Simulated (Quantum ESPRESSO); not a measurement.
**PbS (Galena): functionals and potentials for phonons**

Aim: how far do the phonons of PbS (Galena) hang on the functional and the potentials?

Program: Quantum ESPRESSO 7.5. Level of theory: DFT LDA, scalar-relativistic, plane waves, PseudoDojo norm-conserving pseudopotentials. Results are calculated unless marked as measured.

The database entry behind the starting cell differs from later determinations by our own check (about 0.1 % short), so it need not match the best structure at ambient conditions.

**1. The structure**

It takes space group Fm-3m (No. 225, cubic). The conventional cell has a = 5.931 Å, b = 5.931 Å, c = 5.931 Å, α = 90.00°, β = 90.00°, γ = 90.00°. Pb has 6 S at 2.97 Å nearest. Nearest to S lie 6 Pb at 2.97 Å. Farther neighbours and most contacts between anions are not listed.

Coordinates:

```cif
data_structure
_symmetry_space_group_name_H-M 'P 1'
_symmetry_Int_Tables_number 1
_cell_length_a 4.1942
_cell_length_b 4.1942
_cell_length_c 4.1942
_cell_angle_alpha 60.000
_cell_angle_beta 60.000
_cell_angle_gamma 60.000
_cell_volume 52.17
loop_
_atom_site_label
_atom_site_type_symbol
_atom_site_fract_x
_atom_site_fract_y
_atom_site_fract_z
_atom_site_occupancy
Pb1 Pb 0.00000 0.00000 0.00000 1
S2 S 0.50000 0.50000 0.50000 1
```

**2. A probe with smearing**

Before anything dear is run, a loose run with smearing shows whether this is a metal and how far the cell is from rest.

Input file probe.in:

```
 &control
    calculation='scf',
    prefix='x',
    outdir='./tmp',
    pseudo_dir='./pseudo',
    tprnfor=.true.,
    tstress=.true.,
    verbosity='high',
 /
 &system
    ibrav=2,
    celldm(1)=11.20891051,
    nat=2,
    ntyp=2,
    ecutwfc=56.0,
    occupations='smearing',
    smearing='gaussian',
    degauss=0.01,
 /
 &electrons
    conv_thr=1.0d-07,
    mixing_beta=0.7,
    electron_maxstep=100,
 /
ATOMIC_SPECIES
 Pb    207.2000  Pb.upf
 S      32.0600  S.upf
ATOMIC_POSITIONS crystal
 Pb     0.000000000   0.000000000   0.000000000
 S      0.500000000   0.500000000   0.500000000
K_POINTS automatic
 6 6 6 0 0 0
```

Started as:

```bash
OMP_NUM_THREADS=1 mpirun -n 4 pw.x -nk 4 -in probe.in > probe.out
```

Output:

```text
[banners, grids, parts of the stress and lines that vanish by symmetry left out]
Program PWSCF v.7.5
     bravais-lattice index     =            2
     lattice parameter (alat)  =      11.2089  a.u.
[...]
kinetic-energy cutoff     =      56.0000  Ry
     charge density cutoff     =     224.0000  Ry
     scf convergence threshold =      1.0E-07
[...]
Exchange-correlation= SLA  PW   NOGX NOGC
                           (   1   4   0   0   0   0   0)
[...]
48 Sym. Ops., with inversion, found
[...]
(     0          1          0      )
                  (     0          0          1      )
[...]
(  0.0000000  1.0000000  0.0000000 )
                  (  0.0000000  0.0000000  1.0000000 )
[...]
(     1          0         -1      )
                  (     0          0         -1      )
[...]
(  0.0000000 -1.0000000  0.0000000 )
[...]
(     0          1         -1      )
                  (     0          1          0      )
[...]
( -1.0000000  0.0000000  0.0000000 )
                  (  0.0000000  1.0000000  0.0000000 )
[...]
number of k points=    16  Gaussian smearing, width (Ry)=  0.0100
[...]
End of self-consistent calculation
[...]
the Fermi energy is     8.4878 ev
!    total energy              =    -162.71672653 Ry
[...]
convergence has been achieved in   7 iterations
[...]
atom    1 type  1   force =     0.00000000    0.00000000   -0.00000000
     atom    2 type  2   force =    -0.00000000   -0.00000000    0.00000000
[...]
Total force =     0.000000     Total SCF correction =     0.000000
[...]
total   stress  (Ry/bohr**3)                   (kbar)     P=      -26.57
[...]
XML data file, charge density, pseudopotentials, collected wavefunctions

   JOB DONE.
```

Wall time 2.2 s (4 MPI ranks of AMD EPYC 9R45, shared host); 7.8 s of CPU time.

This step gave:

| Item | Value |
| --- | --- |
| volume per atom | 26.09 Å³ |
| pressure | -2.657 GPa |
| gap on the k-mesh | 0.2439 eV |

A gap of 0.24 eV on this mesh is too small to trust, so smearing is kept; the start stands at -2.7 GPa.

**3. Relaxing the cell and atoms**

The relaxation runs at a cutoff a fifth above that of the response, since stress converges more slowly with the basis than frequencies do. Forces and stress are brought to rest with tight thresholds.

Input file relax.in:

```
 &control
    calculation='vc-relax',
    prefix='x',
    outdir='./tmp',
    pseudo_dir='./pseudo',
    tprnfor=.true.,
    tstress=.true.,
    forc_conv_thr=2.0d-05,
    etot_conv_thr=1.0d-07,
    nstep=40,
 /
 &system
    ibrav=2,
    celldm(1)=11.20891051,
    nat=2,
    ntyp=2,
    ecutwfc=67,
    occupations='smearing',
    smearing='gaussian',
    degauss=0.002,
 /
 &electrons
    conv_thr=1.0d-11,
    mixing_beta=0.7,
    electron_maxstep=100,
 /
 &ions
 /
 &cell
    press_conv_thr=0.2,
 /
ATOMIC_SPECIES
 Pb    207.2000  Pb.upf
 S      32.0600  S.upf
ATOMIC_POSITIONS crystal
 Pb     0.000000000   0.000000000   0.000000000
 S      0.500000000   0.500000000   0.500000000
K_POINTS automatic
 12 12 12 0 0 0
```

Started as:

```bash
OMP_NUM_THREADS=1 mpirun -n 4 pw.x -nk 4 -in relax.in > relax.out
```

Output:

```text
[banners, grids, parts of the stress and lines that vanish by symmetry left out]
[banner, memory and clock lines left out]
Program PWSCF v.7.5

[...]
kinetic-energy cutoff     =      67.0000  Ry
     charge density cutoff     =     268.0000  Ry
     scf convergence threshold =      1.0E-11
[...]
energy convergence thresh.=      1.0E-07
     force convergence thresh. =      2.0E-05
     press convergence thresh. =      2.0E-01
     Exchange-correlation= SLA  PW   NOGX NOGC
                           (   1   4   0   0   0   0   0)
[...]
48 Sym. Ops., with inversion, found
[...]
number of k points=    72  Gaussian smearing, width (Ry)=  0.0020
[...]
End of self-consistent calculation
[...]
the Fermi energy is     8.4882 ev
!    total energy              =    -162.71653552 Ry
[...]
convergence has been achieved in  10 iterations
[...]
atom    1 type  1   force =     0.00000000    0.00000000   -0.00000000
     atom    2 type  2   force =     0.00000000    0.00000000    0.00000000
     Total force =     0.000000     Total SCF correction =     0.000000
[...]
total   stress  (Ry/bohr**3)                   (kbar)     P=      -25.70
[...]
number of bfgs steps    =   0
[...]
CELL_PARAMETERS (alat= 11.20891051)
[...]
ATOMIC_POSITIONS (crystal)
Pb              -0.0000000000        0.0000000000        0.0000000000
S                0.5000000000        0.5000000000        0.5000000000
[...]
New effective cutoffs (rho, wfc):  270.07   67.58
[...]
End of self-consistent calculation
[...]
the Fermi energy is     8.6939 ev
!    total energy              =    -162.71722595 Ry
[...]
convergence has been achieved in   7 iterations
[...]
atom    1 type  1   force =     0.00000000    0.00000000    0.00000000
     atom    2 type  2   force =     0.00000000    0.00000000    0.00000000
     Total force =     0.000000     Total SCF correction =     0.000000
[...]
total   stress  (Ry/bohr**3)                   (kbar)     P=      -18.43
[...]
number of bfgs steps    =   1
[...]
CELL_PARAMETERS (alat= 11.20891051)
[...]
ATOMIC_POSITIONS (crystal)
Pb              -0.0000000000        0.0000000000        0.0000000000
S                0.5000000000        0.5000000000        0.5000000000
[...]
New effective cutoffs (rho, wfc):  273.66   68.48
[...]
End of self-consistent calculation
[...]
the Fermi energy is     9.0058 ev
!    total energy              =    -162.71781077 Ry
[...]
convergence has been achieved in   9 iterations
[...]
atom    1 type  1   force =    -0.00000000    0.00000000   -0.00000000
     atom    2 type  2   force =    -0.00000000   -0.00000000    0.00000000
     Total force =     0.000000     Total SCF correction =     0.000000
[...]
total   stress  (Ry/bohr**3)                   (kbar)     P=       -6.61
[...]
number of bfgs steps    =   2
[...]
CELL_PARAMETERS (alat= 11.20891051)
[...]
ATOMIC_POSITIONS (crystal)
[...]
New effective cutoffs (rho, wfc):  275.66   68.98
[...]
End of self-consistent calculation
[...]
the Fermi energy is     9.1805 ev
!    total energy              =    -162.71789034 Ry
[...]
convergence has been achieved in   8 iterations
[...]
atom    1 type  1   force =     0.00000000    0.00000000    0.00000000
     atom    2 type  2   force =     0.00000000    0.00000000    0.00000000
     Total force =     0.000000     Total SCF correction =     0.000000
[...]
total   stress  (Ry/bohr**3)                   (kbar)     P=        0.34
[...]
number of bfgs steps    =   3
[...]
CELL_PARAMETERS (alat= 11.20891051)
[...]
ATOMIC_POSITIONS (crystal)
[...]
New effective cutoffs (rho, wfc):  275.56   68.95
[...]
End of self-consistent calculation
[...]
the Fermi energy is     9.1721 ev
!    total energy              =    -162.71789054 Ry
[...]
convergence has been achieved in   7 iterations
[...]
atom    1 type  1   force =     0.00000000    0.00000000    0.00000000
     atom    2 type  2   force =     0.00000000    0.00000000    0.00000000
     Total force =     0.000000     Total SCF correction =     0.000000
[...]
total   stress  (Ry/bohr**3)                   (kbar)     P=       -0.00
[...]
number of bfgs steps    =   4
[...]
small trust_radius: resetting bfgs history
[...]
CELL_PARAMETERS (alat= 11.20891051)
[...]
ATOMIC_POSITIONS (crystal)
[...]
New effective cutoffs (rho, wfc):  275.56   68.95
[...]
End of self-consistent calculation
[...]
the Fermi energy is     9.1721 ev
!    total energy              =    -162.71789054 Ry
[...]
convergence has been achieved in   3 iterations
[...]
atom    1 type  1   force =     0.00000000    0.00000000    0.00000000
     atom    2 type  2   force =     0.00000000    0.00000000    0.00000000
     Total force =     0.000000     Total SCF correction =     0.000000
[...]
total   stress  (Ry/bohr**3)                   (kbar)     P=       -0.00
[...]
bfgs converged in   6 scf cycles and   5 bfgs steps
[...]
End of BFGS Geometry Optimization
     Final enthalpy           =    -162.7178905395 Ry
     File ./tmp/x.bfgs deleted, as requested
[...]
CELL_PARAMETERS (alat= 11.20891051)
[...]
ATOMIC_POSITIONS (crystal)
Pb              -0.0000000000       -0.0000000000        0.0000000000
S                0.5000000000        0.5000000000        0.5000000000
[...]
Final scf calculation at the relaxed structure.
[...]
kinetic-energy cutoff     =      67.0000  Ry
     charge density cutoff     =     268.0000  Ry
     scf convergence threshold =      1.0E-13
[...]
press convergence thresh. =      2.0E-01
     Exchange-correlation= SLA  PW   NOGX NOGC
                           (   1   4   0   0   0   0   0)
[...]
48 Sym. Ops., with inversion, found
[...]
number of k points=    72  Gaussian smearing, width (Ry)=  0.0020
[...]
c_bands:  1 eigenvalues not converged
     c_bands:  1 eigenvalues not converged
[...]
End of self-consistent calculation
[...]
the Fermi energy is     9.1721 ev
!    total energy              =    -162.71789001 Ry
[...]
convergence has been achieved in  10 iterations
[...]
atom    1 type  1   force =    -0.00000000   -0.00000000    0.00000000
     atom    2 type  2   force =    -0.00000000    0.00000000   -0.00000000
     Total force =     0.000000     Total SCF correction =     0.000000
[...]
total   stress  (Ry/bohr**3)                   (kbar)     P=       -0.01
[...]
XML data file, charge density, pseudopotentials, collected wavefunctions
```

Elapsed: 46 s, on 4 MPI ranks.

Relaxation path:

| step | energy less that of the first step (eV) | largest force (eV/Å) | pressure (GPa) | volume (Å³) |
| --- | --- | --- | --- | --- |
| 1 | 0.0000 | 0.0000 | -2.57 | 52.17 |
| 2 | -0.0094 | 0.0000 | -1.84 | 51.49 |
| 3 | -0.0174 | 0.0000 | -0.66 | 50.48 |
| 4 | -0.0184 | 0.0000 | 0.03 | 49.93 |
| 5 | -0.0184 | 0.0000 | 0.00 | 49.96 |
| 6 | -0.0184 | 0.0000 | 0.00 | 49.96 |
| 7 | -0.0184 | 0.0000 | 0.00 | 49.96 |

| conventional cell, symmetrised | before | after | change |
| --- | --- | --- | --- |
| a (Å) | 5.931 | 5.846 | -1.4 % |
| b (Å) | 5.931 | 5.846 | -1.4 % |
| c (Å) | 5.931 | 5.846 | -1.4 % |
| volume (Å³/atom) | 26.09 | 24.98 | -4.2 % |

Final coordinates:

```
CELL_PARAMETERS angstrom
-2.92322 0.00000 2.92322
0.00000 2.92322 2.92322
-2.92322 2.92322 0.00000
ATOMIC_POSITIONS crystal
Pb 0.00000 0.00000 0.00000
S 0.50000 0.50000 0.50000
```

The last row of the table of steps is pw.x's closing run on a basis chosen anew for the final cell, so its energy can jump.

This step gave:

```yaml
volume_per_atom: 24.98 Å³
pressure: -0.001 GPa
gap_on_the_k_mesh: 0.07800 eV
```

The volume changes by -4.2 % from the cell with which this run began.

**4. Self-consistent run for the response**

Perturbation theory inherits every error of the wavefunctions, so the threshold is set near the limit of the arithmetic. Smearing stays on, as the first look found no gap above 0.3 eV.

Input file scf.in:

```
 &control
    calculation='scf',
    prefix='x',
    outdir='./tmp',
    pseudo_dir='./pseudo',
    tprnfor=.true.,
    tstress=.true.,
 /
 &system
    ibrav=2,
    celldm(1)=11.04818729,
    nat=2,
    ntyp=2,
    ecutwfc=56.0,
    occupations='smearing',
    smearing='gaussian',
    degauss=0.002,
 /
 &electrons
    conv_thr=1.0d-12,
    mixing_beta=0.7,
    electron_maxstep=100,
 /
ATOMIC_SPECIES
 Pb    207.2000  Pb.upf
 S      32.0600  S.upf
ATOMIC_POSITIONS crystal
 Pb     0.000000000   0.000000000   0.000000000
 S      0.500000000   0.500000000   0.500000000
K_POINTS automatic
 12 12 12 0 0 0
```

Started as:

```bash
OMP_NUM_THREADS=1 mpirun -n 4 pw.x -nk 4 -in scf.in > scf.out
```

Output:

```text
[banners, grids, parts of the stress and lines that vanish by symmetry left out]
[banner, memory and clock lines left out]
Program PWSCF v.7.5

[...]
kinetic-energy cutoff     =      56.0000  Ry
     charge density cutoff     =     224.0000  Ry
     scf convergence threshold =      1.0E-12
[...]
Exchange-correlation= SLA  PW   NOGX NOGC
                           (   1   4   0   0   0   0   0)
[...]
48 Sym. Ops., with inversion, found
[...]
number of k points=    72  Gaussian smearing, width (Ry)=  0.0020
[...]
End of self-consistent calculation
[...]
the Fermi energy is     9.1721 ev
!    total energy              =    -162.71784847 Ry
[...]
convergence has been achieved in  11 iterations
[...]
atom    1 type  1   force =     0.00000000    0.00000000    0.00000000
     atom    2 type  2   force =     0.00000000   -0.00000000    0.00000000
     Total force =     0.000000     Total SCF correction =     0.000000
[...]
total   stress  (Ry/bohr**3)                   (kbar)     P=       -0.05
[...]
XML data file, charge density, pseudopotentials, collected wavefunctions
```

Wall time 6.4 s (4 MPI ranks); 25 s of CPU time.

Numbers from this step:

```yaml
pressure: -0.005 GPa
gap_on_the_k_mesh: 0.07790 eV
```

The cell stands at -0.005 GPa, close enough for phonons.

(Part 1 of 6 ends here.)

[Host names and launcher messages were left out of these logs when they were recorded.]

[Logs are printed without paths, hosts, clocks, repeated set-up lines and the standing remarks that a program may print on its own settings, such as how far it seeks lower states.]

[Hosts, paths, dates, database ids (printed as entryN), source tags and the programs' standing remarks are cut or masked in the printed files.]
